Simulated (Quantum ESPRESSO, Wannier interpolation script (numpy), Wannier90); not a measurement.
# SiRu: intrinsic spin Hall effect, part 2 of 2

Wanted: a Wannier model of SiRu with spin–orbit coupling and its spin Hall conductivity.

Quantum ESPRESSO and Wannier90; PBE, plane waves, spinors with spin–orbit coupling; Wannier interpolation.

So far. Step 2 (SCF on spinors): The run, held to time reversal, converged; its Fermi energy lies at 19.62 eV on this program's zero.

### 7. Check of the interpolation

Level of this step: PBE plane-wave DFT on spinors with spin-orbit coupling, PseudoDojo norm-conserving fully relativistic potentials; Wannier interpolation (Wannier90).

Before any sum the model is held against the path.

w.win reads:

```
(the same file with)
geninterp = true
```

Launch:

```console
> OMP_NUM_THREADS=1 postw90.x w > geninterp.out
```

What it wrote:

```text
[excerpt: banners, tables of k-points and intermediate centres left out]
                                    SYSTEM
                                    ------
                              Lattice Vectors (Ang)
                    a_1     2.916124   0.000000   0.000000
                    a_2     0.000000   2.916124   0.000000
                    a_3     0.000000   0.000000   2.916124
                   Unit Cell Volume:      24.79808  (Ang^3)
                        Reciprocal-Space Vectors (Ang^-1)
                    b_1     2.154636   0.000000   0.000000
                    b_2     0.000000   2.154636   0.000000
                    b_3     0.000000   0.000000   2.154636
 *----------------------------------------------------------------------------*
 |   Site       Fractional Coordinate          Cartesian Coordinate (Ang)     |
 +----------------------------------------------------------------------------+
 | si   1   0.50000   0.50000   0.50000   |    1.45806   1.45806   1.45806    |
 | ru   1   0.00000   0.00000   0.00000   |    0.00000   0.00000   0.00000    |
 *----------------------------------------------------------------------------*
 *-------------------------------- POSTW90 -----------------------------------*
 |  Number of Wannier Functions               :                26             |
 |  Number of electrons per state             :                 1             |
 |  Scissor shift applied to conduction bands :             0.000             |
 |  Number of valence bands                   :       not defined             |
 |  Fermi energy (eV)                         :             0.000             |
 |  Output verbosity (1=low, 5=high)          :                 1             |
 |  Timing Level (1=low, 5=high)              :                 1             |
[... cut ...]
 |  Global interpolation k-points defined     :                 F             |
 *----------------------------------------------------------------------------*
 *----------------------------------------------------------------------------*
 *------------------------Generic Band Interpolation--------------------------*
 |  Compute Properties at given k-points      :                 T             |
 |  Calculate band gradients                  :                 F             |
 |  Write data into a single file             :                 T             |
 *----------------------------------------------------------------------------*
 *---------------------------------- K-MESH ----------------------------------*
 +----------------------------------------------------------------------------+
 |                    Distance to Nearest-Neighbour Shells                    |
 |                    ------------------------------------                    |
 |          Shell             Distance (Ang^-1)          Multiplicity         |
 |          -----             -----------------          ------------         |
 +----------------------------------------------------------------------------+
 | The b-vectors are chosen automatically                                     |
 | The following shells are used:                       1                     |
 +----------------------------------------------------------------------------+
 |                        Shell   # Nearest-Neighbours                        |
 |                        -----   --------------------                        |
 |                          1               6                                 |
 +----------------------------------------------------------------------------+
 | Completeness relation is fully satisfied [Eq. (B1), PRB 56, 12847 (1997)]  |
 +----------------------------------------------------------------------------+
 |                  b_k Vectors (Ang^-1) and Weights (Ang^2)                  |
 |                  ----------------------------------------                  |
 |            No.         b_k(x)      b_k(y)      b_k(z)        w_b           |
 |            ---        --------------------------------     --------        |
 +----------------------------------------------------------------------------+
 |                           b_k Directions (Ang^-1)                          |
 |                           -----------------------                          |
 |            No.           x           y           z                         |
 |            ---        --------------------------------                     |
 +----------------------------------------------------------------------------+
 Reading restart information from file w.chk :
 written on   at 02:11:22 ... done
 *---------------------------------------------------------------------------*
 |                      Generic Band Interpolation routines                  |
 *---------------------------------------------------------------------------*
 |                                All done.                                  |
 *---------------------------------------------------------------------------*
 *===========================================================================*
 *===========================================================================*
 All done: postw90 exiting
```

Wannier model against the run's bands. Electronic bands along the path, in eV, zero at the Fermi level; # counts the bands kept:

```
  point     #5     #6     #7     #8     #9    #10   #11   #12
      Γ  -0.86  -0.86  -0.86  -0.86  -0.65  -0.65  2.63  2.63
halfway  -2.37  -2.37  -2.24  -2.24  -0.62  -0.62  0.75  0.75
      X  -3.28  -3.28  -3.17  -3.17  -0.45  -0.45  1.34  1.34
halfway  -3.50  -3.50  -2.84  -2.84  -1.53  -1.53  1.10  1.10
      M  -3.99  -3.99  -2.44  -2.44  -2.33  -2.33  0.80  0.80
halfway  -3.12  -3.12  -2.21  -2.21  -1.63  -1.63  1.40  1.40
      Γ  -0.86  -0.86  -0.86  -0.86  -0.65  -0.65  2.63  2.63
halfway  -3.12  -3.12  -2.51  -2.51  -2.40  -2.40  3.17  3.17
      R  -3.00  -3.00   0.93   0.93   0.93   0.93  2.59  2.59
halfway  -2.62  -2.62  -2.25  -2.25  -0.89  -0.89  1.46  1.46
      X  -3.28  -3.28  -3.17  -3.17  -0.45  -0.45  1.34  1.34
```

The same for DFT:

```csv
point,#5,#6,#7,#8,#9,#10,#11,#12
Γ,-0.86,-0.86,-0.86,-0.86,-0.65,-0.65,2.63,2.63
X,-3.28,-3.28,-3.17,-3.17,-0.45,-0.45,1.30,1.30
M,-4.03,-4.03,-2.44,-2.44,-2.33,-2.33,0.78,0.78
Γ,-0.86,-0.86,-0.86,-0.86,-0.65,-0.65,2.63,2.63
R,-3.05,-3.05,0.89,0.89,0.89,0.89,2.56,2.56
X,-3.28,-3.28,-3.17,-3.17,-0.45,-0.45,1.30,1.30
```

Read from the output:

- miss along the path near the Fermi energy, r.m.s.: 0.0214 eV
- miss along the path near the Fermi energy, largest: 0.0902 eV

### 8. Berry-phase sums

Now the model is summed over the zone. Several meshes show the convergence; the finer ones use the symmetry of the state to skip equivalent points.

A script takes Wannier90's subspace and gauge as they are, with no iterations of its own, and reads the exact spin matrices. Pairs of states closer than 0.02 eV are damped in the spin and orbital sums (the key broadening serves the optics alone). Meshes are rounded to multiples of the Wannier mesh, and the results are averaged over the point group, which imposes its zeros and equalities. 

berry.in reads:

```
seed = w
model = wannier90
reduce_mesh = true
fermi_energy = 19.61757
temperature = 300
threads = 4
electrons = 12
meshes = 35 35 35  70 70 70  110 110 110
outer_window = 6.35 55.92
frozen_window = 6.35 22.62
broadening = 0.1
```

Launch:

```console
> python berry.py berry.in
```

What it wrote:

```text
Wannier interpolation of Berry-phase quantities

 bands 54, functions 26, k-points 125 (5 5 5), neighbours 6
 states in the outer window: 48 to 52; frozen: 12 to 18
 subspace: Omega_I = 21.7980 A^2 [...]; least singular value of the projections 1.61e-01; [...]; share on the trial orbitals 0.9804
 total spread 37.0124 A^2
   n      centre (A)                     spread (A^2)
   1    1.4581    1.4581    1.4581     1.2396
   2    1.4581    1.4581    1.4581     1.2396
   3    1.4581    1.4581    1.4581     1.2762
   4    1.4581    1.4581    1.4581     1.2762
   5    1.4581    1.4581    1.4581     1.2762
   6    1.4581    1.4581    1.4581     1.2762
[...]
sums are averaged over 96 operations of the point group (48 with time reversal)
 Fermi level of the model for 12 electrons at 300 K: 19.8613 eV (+244 meV from the typed one)
 model ready after 4 s

 anomalous Hall conductivity at the Fermi level (S/cm)
   mesh            T = 0: yz          zx          xy    |  T: yz          zx          xy       seconds   points summed
   35   35   35          0.0         0.0         0.0  |         0.0         0.0         0.0      12.5     42875
   70   70   70          0.0         0.0         0.0  |         0.0         0.0         0.0       4.5     15000
  110  110  110          0.0         0.0         0.0  |         0.0         0.0         0.0      13.2     45500
 mesh 35 35 35: spin Hall z:xy x:yz y:zx     318.2     318.2     318.2; orbital    1683.8    1683.8    1683.8; Nernst   0.000   0.000   0.000
 mesh 70 70 70: spin Hall z:xy x:yz y:zx     333.5     333.5     333.5; orbital    1675.0    1675.0    1675.0; Nernst   0.000   0.000   0.000
 mesh 110 110 110: spin Hall z:xy x:yz y:zx     340.4     340.4     340.4; orbital    1679.4    1679.4    1679.4; Nernst   0.000   0.000   0.000
 largest part removed by the averaging on the shifted mesh 35 35 35 (noise of model and mesh): ahc 0, shc 42, ohc 23

 at the Fermi level, T = 300 K: states below 12.000, density of states 0.245 /eV a cell
[...]
plasma energies xx yy zz (eV):    5.562    5.562    5.562
[...]
spin Hall conductivity ((hbar/e) S/cm); rows current, columns field
   x         0.0        0.0        0.0
             0.0        0.0      340.4
             0.0     -340.4        0.0
   y         0.0        0.0     -340.4
             0.0        0.0        0.0
           340.4        0.0        0.0
   z         0.0      340.4        0.0
          -340.4        0.0        0.0
             0.0        0.0        0.0
 orbital (atom-centred) Hall conductivity ((hbar/e) S/cm); rows current, columns field
   x         0.0        0.0        0.0
             0.0        0.0     1679.4
             0.0    -1679.4        0.0
   y         0.0        0.0    -1679.4
             0.0        0.0        0.0
          1679.4        0.0        0.0
   z         0.0     1679.4        0.0
         -1679.4        0.0        0.0
             0.0        0.0        0.0
[...]
done after 34 s
```

Wall time 34 s (4 threads); peak memory 0.38 GiB; 2.2 min of CPU time.

Counting electrons on the dense mesh moves the Fermi energy by +244 meV from the typed one; the mesh and smearing of the self-consistent run and the miss of the model all enter. All sums of the script use the moved value.

The model follows the run's bands within 1.5 eV of the Fermi energy to 21 meV r.m.s. and 90 meV at worst, inside the 50 and 400 meV that were set as limits.

On the meshes from coarse to fine the spin Hall component z:xy at 300 K reads 318, 334 and 340 (hbar/e) S/cm. The last step changes it by about 2 %, so at the Fermi energy the sum has settled for this model.

T = 300 K, mesh [110, 110, 110]. Spin Hall conductivity, z:xy = x:yz = y:zx against shift of the Fermi energy, zero at the neutral filling:

```csv
shift of the Fermi energy (eV),"spin Hall conductivity, z:xy = x:yz = y:zx ((hbar/e) S/cm)"
-1.50,224
-1.40,192
-1.30,124
-1.20,105
-1.10,79
-1.00,58.7
-0.90,62.8
-0.80,99.8
-0.65,110
-0.55,123
-0.45,144
-0.35,192
-0.25,285
-0.15,396
-0.05,433
0.00,340
0.05,208
0.15,52.7
0.25,8.7
0.35,5.3
0.45,15.4
0.55,38
0.65,79.7
0.80,65.6
0.90,59.4
1.00,79.9
1.10,143
1.20,264
1.30,276
1.40,139
1.50,57.8
```

### 9. Spin Hall conductivity by postw90

postw90 gives one component by its own formula, as a check of size and sign.

w.win reads:

```
(the same file with)
berry = true
berry_task = shc
shc_method = qiao
berry_kmesh = 20 20 20
shc_alpha = 1
shc_beta = 2
shc_gamma = 3
kubo_adpt_smr = false
kubo_smr_fixed_en_width = 0.05
fermi_energy_min = 18.6176
fermi_energy_max = 20.6176
fermi_energy_step = 0.1
```

Launch:

```console
> OMP_NUM_THREADS=1 mpirun -n 4 postw90.x w > shc.out
```

What it wrote:

```text
[excerpt: banners, tables of k-points and intermediate centres left out]
                                    SYSTEM
                                    ------
                              Lattice Vectors (Ang)
                    a_1     2.916124   0.000000   0.000000
                    a_2     0.000000   2.916124   0.000000
                    a_3     0.000000   0.000000   2.916124
                   Unit Cell Volume:      24.79808  (Ang^3)
                        Reciprocal-Space Vectors (Ang^-1)
                    b_1     2.154636   0.000000   0.000000
                    b_2     0.000000   2.154636   0.000000
                    b_3     0.000000   0.000000   2.154636
 *----------------------------------------------------------------------------*
 |   Site       Fractional Coordinate          Cartesian Coordinate (Ang)     |
 +----------------------------------------------------------------------------+
 | si   1   0.50000   0.50000   0.50000   |    1.45806   1.45806   1.45806    |
 | ru   1   0.00000   0.00000   0.00000   |    0.00000   0.00000   0.00000    |
 *----------------------------------------------------------------------------*
 *-------------------------------- POSTW90 -----------------------------------*
 |  Number of Wannier Functions               :                26             |
 |  Number of electrons per state             :                 1             |
 |  Scissor shift applied to conduction bands :             0.000             |
 |  Number of valence bands                   :       not defined             |
 |  Fermi energy     :      21 steps from   18.618 to   20.618 eV             |
 |  Output verbosity (1=low, 5=high)          :                 1             |
 |  Timing Level (1=low, 5=high)              :                 1             |
[... cut ...]
 +----------------------------------------------------------------------------+
 | Completeness relation is fully satisfied [Eq. (B1), PRB 56, 12847 (1997)]  |
 +----------------------------------------------------------------------------+
 |                  b_k Vectors (Ang^-1) and Weights (Ang^2)                  |
 |                  ----------------------------------------                  |
 |            No.         b_k(x)      b_k(y)      b_k(z)        w_b           |
 |            ---        --------------------------------     --------        |
 +----------------------------------------------------------------------------+
 |                           b_k Directions (Ang^-1)                          |
 |                           -----------------------                          |
 |            No.           x           y           z                         |
 |            ---        --------------------------------                     |
 +----------------------------------------------------------------------------+
 Reading restart information from file w.chk :
 written on   at 02:11:22 ... done
 Reading overlaps from w.mmn in get_AA_R
 Reading spin matrices from w.spn in get_SS_R : Created
 Reading spin matrices from w.spn in get_SHC_R : Created
 Reading overlaps from w.mmn in get_SHC_R
 Properties calculated in module  b e r r y
   * Spin Hall Conductivity
     Qiao's SHC (Phys.Rev.B 98.214402)
     Fermi energy scan
 Calculation started
 Interpolation grid: 20 20 20
 Using fixed smearing
       fixed smearing width    0.050 eV
 Output data files related to Spin Hall conductivity:
   * w-shc-fermiscan.dat
 All done: postw90 exiting
```

Hardware: 4 MPI ranks.

T = 0 K, mesh [20, 20, 20]. Table of spin Hall conductivity, z:xy by shift of the Fermi energy, zero at the Fermi energy typed for the model:

```
shift of the Fermi energy (eV)  spin Hall conductivity, z:xy ((hbar/e) S/cm)
                        -1.000                                           114
                        -0.900                                           300
                        -0.800                                           236
                        -0.700                                           188
                        -0.600                                           174
                        -0.500                                          -438
                        -0.400                                          -180
                        -0.300                                            64
                        -0.200                                            73
                        -0.100                                          75.3
                         0.000                                          68.1
                         0.100                                           528
                         0.200                                           116
                         0.300                                          65.1
                         0.400                                          -560
                         0.500                                          81.1
                         0.600                                          75.7
                         0.700                                            87
                         0.800                                          91.8
                         0.900                                           880
                         1.000                                          70.5
```

The scan is centred on the Fermi energy typed for the model. At zero temperature and on this coarse mesh it is a rough check: at zero shift it gives 68.1, and the dense sum at 300 K gave 340 for this component, at a Fermi energy moved by +244 meV. The two also damp close pairs of states differently (0.05 and 0.02 eV), which matters where spin–orbit splittings are that small.

### 10. By hand

The volume an atom is 12.40 Å³, and its cube root, d = 2.31 Å, serves as a length scale. One conductance quantum over that length gives (e²/h)/d = 3.874×10⁻⁵ S / 2.31×10⁻⁸ cm = 1677 S/cm. The computed 340 (ħ/e) × S/cm is 0.20 of that. For a sample with a resistivity of 50 μΩ cm (σ = 2×10⁴ S/cm, a value assumed for the example) the spin Hall angle, θ = (2e/ħ) σ_s/σ, would be 2 × 340/20000 = 3.4 %; authors who leave out the factor 2 quote half of that.

### 11. Results

| Item | Value |
| --- | --- |
| spin Hall conductivity z:xy (spin:current,field) at 300 K | 340 (hbar/e) S/cm |
| Wannier functions | 26, miss along the path 21 meV r.m.s. near the Fermi energy |

The spin Hall conductivity z:xy is 340 (hbar/e) S/cm. Within ±1.0 eV this spin Hall component is largest in size, about 433, with the Fermi energy shifted by -0.05 eV; away from zero shift the mesh wasn't checked. Only the intrinsic part is computed; wherever there are carriers, scattering adds side-jump and skew parts of either sign. The cell comes from a database of computed structures and need not be a phase that has been made.

[Logs and program files are shortened in this print: banners, set-up blocks, solver, clock and traceback lines can be left out without a mark of their own.]

[Logs are printed without paths, hosts, clocks, repeated set-up lines and the standing remarks that a program may print on its own settings, such as how far it seeks lower states.]

[Hosts, paths, dates, database ids (printed as entryN), source tags and the programs' standing remarks are cut or masked in the printed files.]

[Where a cell is said to come from a database of computed structures, the database is the Materials Project.]

[Lattice constants of own cells that a recipe calls measured were typed without a cited source.]

[This study's Quantum ESPRESSO runs used version 7.5.]
